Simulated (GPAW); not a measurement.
Consider ZrSi (Cmcm).

```xyz
4
Lattice="1.8820 -4.9585 0.0000 1.8820 4.9585 0.0000 0.0000 0.0000 3.7480" Properties=species:S:1:pos:R:3 pbc="T T T"
Zr    1.8820   -1.4439    0.9370
Zr    1.8820    1.4439    2.8110
Si    1.8820   -4.1889    0.9370
Si    1.8820    4.1889    2.8110
```

Absorber: atom 1, with 5 Si at 2.74 Å and 2 Si at 2.91 Å (7-fold, site symmetry m2m). Method: GPAW, LDA, excited-electron core hole (neutral cell), 16-atom cell with 6.5 Å between holes, 3×3×3 k points, dipole transitions, Gaussian full width 1.57 eV up to 4 eV, rising linearly to 3.5 eV at 25 eV.

What does the Zr L₃ edge look like?

Main maxima up to 30 eV above the zero (height): 1.8 eV (3.08) and 19.8 eV (0.55). At an L edge the dipole rule selects empty d (and weakly s) states on the absorber, and the strong line at the onset measures the empty part of its d band. 

The Zr L₃ spectrum (energy from the lowest empty level; intensity scaled to a mean of 1 over the first 20 eV; polarised curves are means over the symmetry-equivalent atoms):

```
E (eV)  isotropic  ε ∥ x  ε ∥ y  ε ∥ z
  -2.0       0.00   0.00   0.00   0.00
  -1.5       0.03   0.03   0.03   0.03
  -1.0       0.15   0.14   0.16   0.14
  -0.5       0.52   0.49   0.55   0.51
   0.0       1.17   1.10   1.23   1.17
   0.5       1.94   1.84   2.00   1.97
   1.0       2.60   2.56   2.59   2.65
   1.5       3.00   3.09   2.85   3.06
   2.0       3.03   3.14   2.81   3.13
   2.5       2.61   2.63   2.45   2.74
   3.0       2.06   2.05   1.99   2.14
   3.5       1.74   1.78   1.73   1.70
   4.0       1.62   1.70   1.65   1.51
   4.5       1.49   1.55   1.54   1.38
   5.0       1.29   1.29   1.36   1.23
   5.5       1.11   1.06   1.15   1.11
   6.0       0.96   0.91   0.96   1.02
   6.5       0.86   0.81   0.84   0.93
   7.0       0.78   0.74   0.77   0.82
   7.5       0.72   0.69   0.76   0.70
   8.0       0.68   0.66   0.76   0.62
   8.5       0.67   0.67   0.76   0.58
   9.0       0.66   0.67   0.73   0.58
   9.5       0.64   0.67   0.67   0.59
  10.0       0.60   0.63   0.61   0.58
  10.5       0.56   0.58   0.55   0.56
  11.0       0.53   0.54   0.52   0.55
  11.5       0.54   0.55   0.50   0.56
  12.0       0.55   0.57   0.49   0.59
  12.5       0.57   0.60   0.49   0.62
  13.0       0.57   0.61   0.49   0.63
  13.5       0.57   0.59   0.50   0.62
  14.0       0.55   0.56   0.51   0.59
  14.5       0.54   0.53   0.52   0.56
  15.0       0.52   0.50   0.52   0.53
  15.5       0.49   0.47   0.51   0.49
  16.0       0.47   0.45   0.50   0.46
  16.5       0.46   0.44   0.49   0.45
  17.0       0.46   0.44   0.49   0.46
  17.5       0.48   0.45   0.51   0.47
  18.0       0.50   0.47   0.52   0.50
  18.5       0.52   0.50   0.54   0.52
  19.0       0.54   0.52   0.55   0.54
  19.5       0.55   0.54   0.55   0.56
  20.0       0.55   0.54   0.55   0.56
  20.5       0.54   0.54   0.54   0.55
  21.0       0.53   0.53   0.52   0.52
  21.5       0.50   0.51   0.51   0.49
  22.0       0.48   0.49   0.49   0.46
  22.5       0.47   0.48   0.48   0.44
  23.0       0.45   0.46   0.47   0.42
  23.5       0.44   0.45   0.46   0.41
  24.0       0.43   0.44   0.45   0.41
  24.5       0.43   0.44   0.43   0.41
  25.0       0.43   0.43   0.42   0.42
  25.5       0.42   0.43   0.41   0.43
  26.0       0.42   0.43   0.41   0.43
  26.5       0.43   0.43   0.41   0.44
  27.0       0.43   0.43   0.41   0.44
  27.5       0.43   0.43   0.42   0.44
  28.0       0.44   0.44   0.43   0.44
  28.5       0.45   0.45   0.45   0.45
  29.0       0.46   0.46   0.47   0.46
  29.5       0.48   0.48   0.48   0.47
  30.0       0.50   0.50   0.50   0.49
  30.5       0.52   0.52   0.52   0.51
  31.0       0.54   0.54   0.55   0.54
  31.5       0.56   0.55   0.57   0.56
  32.0       0.58   0.57   0.59   0.59
```

Only the L₃ part is meant: spin–orbit coupling of the core level isn't computed and the L₂ copy isn't added. The script folds with a Gaussian, whereas the core hole's own line is a Lorentzian, so the onset is too steep and the first peak too high. The mesh is coarse (0.35 Å⁻¹ between points), so small maxima may be mesh ripples. The structure is a published determination, not relaxed.

What the underlying runs cost (GPAW, LDA, ZrSi, cutoff 430 eV), all on 4 MPI ranks of Intel Xeon 6975P-C (Granite Rapids), shared host:

| run | atoms | k-mesh | spectrum's k-mesh | empty bands | core hole | wall time |
| --- | --- | --- | --- | --- | --- | --- |
| SCF | 4 | 7×7×7 | – | – | – | 17 s |
| core-level spectrum | 16 | 3×3×3 | 3×3×3 | 209 | XCH | 1.9 min |

[Banner, clock and machine lines of the logs are left out without a mark of their own.]

[Logs are printed without paths, hosts, clocks, repeated set-up lines and the standing remarks that a program may print on its own settings, such as how far it seeks lower states.]

[Hosts, paths, dates, database ids (printed as entryN), source tags and the programs' standing remarks are cut or masked in the printed files.]

[Lists of maxima count a maximum above −3 eV only where it reaches 4 % of the highest in the window and stands out from its surroundings by 2 % of it (1.5 % where it reaches 55 %); shoulders and weaker maxima are passed over, and of the rest the first, up to two pre-edge ones and the few strongest are named.]
